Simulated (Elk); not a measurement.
# InP: convergence and level of theory in optics, part 2 of 2

Settings are changed, step by step, from a base run on InP. The cell comes from an older database entry, whose edges can differ from later determinations, mostly by under a per cent.

Elk 11.2.3 (patched build); DFT, PBE, all-electron APW+lo, Dirac cores, scalar-relativistic bands, independent-particle optical response without local fields.

So far, electronic dielectric constant ε∞, mean over x, y and z (by symmetry where fewer were run): step 3 (independent particles) 12.8.

The database entry behind the starting cell differs from later determinations by our own check (0.1 to 0.3 % short, probably kX units), so it need not match the best structure at ambient conditions.

### Step 6. RPA with local fields with scissors of 3 eV

Level of this step: DFT, PBE, all-electron APW+lo, Dirac cores, scalar-relativistic bands, RPA, optical limit (Elk).

Contents of elk.in:

```
tasks
  320

fxctype
  1

gmaxrf
  2.0

optcomp
  1 1

xctype
  20

nempty
  12

lorbcnd
  .true.

rgkmax
  7.0

swidth
  0.0055124

wplot
  400 100 0
  0.0 0.51449

scissor
  0.110248

sppath
  './'

avec
  0.000000000000 5.537842408216 5.537842408216
  5.537842408216 0.000000000000 5.537842408216
  5.537842408216 5.537842408216 0.000000000000

atoms
  2
  'In.in'
  1
  0.000000000000 0.000000000000 0.000000000000   0.000 0.000 0.000
  'P.in'
  1
  0.750000000000 0.750000000000 0.750000000000   0.000 0.000 0.000

ngridk
  10 10 10
```

Run with:

```bash
$ OMP_NUM_THREADS=4 elk
```

Log:

```text
┌─────────────────────────────────┐
│ Elk code version 11.2.3 started │
└─────────────────────────────────┘

Info(readinput): the functional depends on the density's gradient
 muffin-tin radial points multiplied by    2.00000
 (not where nrmtscf is given)

┌────────────────────┐
│ Current task : 320 │
└────────────────────┘
Info(checkmt): changed muffin-tin radius of species 1 (In) from   2.6000 to   2.5707
Info(checkmt): changed muffin-tin radius of species 2 (P) from   2.2000 to   2.1752

Info(tddftlr):
 Dielectric tensor written to EPSILON_TDDFT_ij.OUT
 Inverse written to EPSINV_TDDFT_ij.OUT
 Macroscopic part written to EPSM_TDDFT_ij.OUT
 for components
  i = 1, j = 1

 Faraday angle parameters Δδ and Δβ written to FARADAY.OUT
 MOKE Kerr angle written to KERR_TDDFT.OUT
 Magnetic linear dichroism (MLD) spectrum written to MLD.OUT

 Note that the q-vector is zero and therefore the head of the
 tensor is a 3 × 3 matrix and the wings are 3 × ngrf matrices

┌──────────────────┐
│ Elk code stopped │
└──────────────────┘
```

It took 4.1 min on 4 threads of Arm Neoverse V1, shared host; peak memory 0.13 GiB; 15 min of CPU time.

Read-outs, printed or worked out from the files:

| Item | Value |
| --- | --- |
| electronic dielectric constant ε∞, mean over x, y and z (by symmetry where fewer were run) | 6.448 |
| main peak of Im epsilon, first axis | 7.247 eV |

The runs together. Table of Im ε by photon energy; read off at these points:

```
photon energy (eV)  base run  RPA with local fields with scissors of 3 eV
             0.000         0                                            -
             0.250     0.407                                      0.00990
             0.500      1.66                                       0.0201
             0.750      4.33                                       0.0308
             1.000      1.38                                       0.0425
             1.250      1.26                                       0.0554
             1.500      3.19                                       0.0704
             1.610      4.79                                       0.0778
             1.750      3.44                                       0.0882
             2.000      3.58                                        0.110
             2.250      8.92                                        0.139
             2.415      9.71                                        0.165
             2.500      8.91                                        0.180
             2.750      7.85                                        0.244
             3.000      9.74                                        0.361
             3.250      10.5                                        0.647
             3.290      10.8                                        0.733
             3.500      8.73                                         1.82
             3.750      9.49                                         4.51
             4.000      17.7                                         1.48
             4.200      24.6                                         1.23
             4.250      24.0                                         1.30
             4.500      11.9                                         3.13
             4.750      12.0                                         3.40
             5.000      16.8                                         3.35
             5.250      10.8                                         8.37
             5.500      8.65                                         8.51
             5.750      9.47                                         7.22
             6.000      6.59                                         8.82
             6.250      6.31                                         9.53
             6.500      5.76                                         7.84
             6.750      4.77                                         7.88
             7.000      3.84                                         13.3
             7.250      3.53                                         20.4
             7.500      3.09                                         10.7
             7.750      2.97                                         9.35
             8.000      2.32                                         13.7
             8.085      2.27                                         14.3
             8.250      2.15                                         10.9
             8.500      1.93                                         7.21
             8.750      1.79                                         8.22
             9.000      1.59                                         6.11
             9.250      1.68                                         5.57
             9.500      1.41                                         5.60
             9.750      1.02                                         4.98
            10.000      1.13                                         4.30
            10.250      1.13                                         3.59
            10.500     0.858                                         3.27
            10.750     0.747                                         3.24
            11.000     0.724                                         2.59
            11.250     0.630                                         2.35
            11.500     0.602                                         2.20
            11.750     0.553                                         2.11
            12.000     0.483                                         1.68
            12.250     0.484                                         1.90
            12.500     0.482                                         1.71
            12.750     0.458                                         1.36
            13.000     0.438                                         1.19
            13.250     0.351                                         1.39
            13.500     0.318                                         1.18
            13.750     0.280                                        0.944
```

ε∞ goes from 12.8 to 6.45, at 13 times the base run's time with the bands' step included (this step alone took 4.1 min, against 1.4 s). Kernel and scissors change together here, so their effects are mixed.

### Step 7. Runs side by side

Times include the step that made the bands; memory is that of the last step alone.

Times are for 4 threads of Arm Neoverse V1, shared host. The series side by side:

```
no.                                            run  electronic dielectric constant ε∞, mean over x, y and z (by symmetry where fewer were run)     time  memory (GiB)
  1                          independent particles                                                                                       12.81     19 s          0.04
  2  RPA with local fields with scissors of 1.5 eV                                                                                       8.014  4.2 min          0.13
  3    RPA with local fields with scissors of 2 eV                                                                                       7.384  4.2 min          0.13
  4    RPA with local fields with scissors of 3 eV                                                                                       6.448  4.4 min          0.13
```

### Step 8. What came out

```
electronic dielectric constant ε∞, mean over x, y and z (by symmetry where fewer were run) (independent particles) : 12.8
```

In words: ε∞ moves most in “RPA with local fields with scissors of 3 eV” (-50 %), “RPA with local fields with scissors of 2 eV” (-42 %) and “RPA with local fields with scissors of 1.5 eV” (-37 %). On the mesh the gap is 0.71 eV and the least direct gap 0.71 eV. Across the runs of step 7 the electronic dielectric constant ε∞, mean over x, y and z (by symmetry where fewer were run) runs from 6.45 (RPA with local fields with scissors of 3 eV) to 12.8 (independent particles), while the wall time spans a factor of 13. In the base spectrum excitons and phonon-assisted transitions are missing, and so are local fields; PBE gaps are as a rule too small, which pulls the onset down and ε∞ up. Spin-orbit coupling is left out although heavy atoms are present. In the base run the sum runs over mesh points 0.19 Å⁻¹ apart with no interpolation, so peaks are partly noise of the mesh; over so small a direct gap single mesh points weigh heavily, so ε∞, n and their changes from run to run can be far off.

[Machine, clock and banner lines and Python warnings are left out of the logs.]

[Logs are printed without paths, hosts, clocks, repeated set-up lines and the standing remarks that a program may print on its own settings, such as how far it seeks lower states.]

[Hosts, paths, dates, database ids (printed as entryN), source tags and the programs' standing remarks are cut or masked in the printed files.]
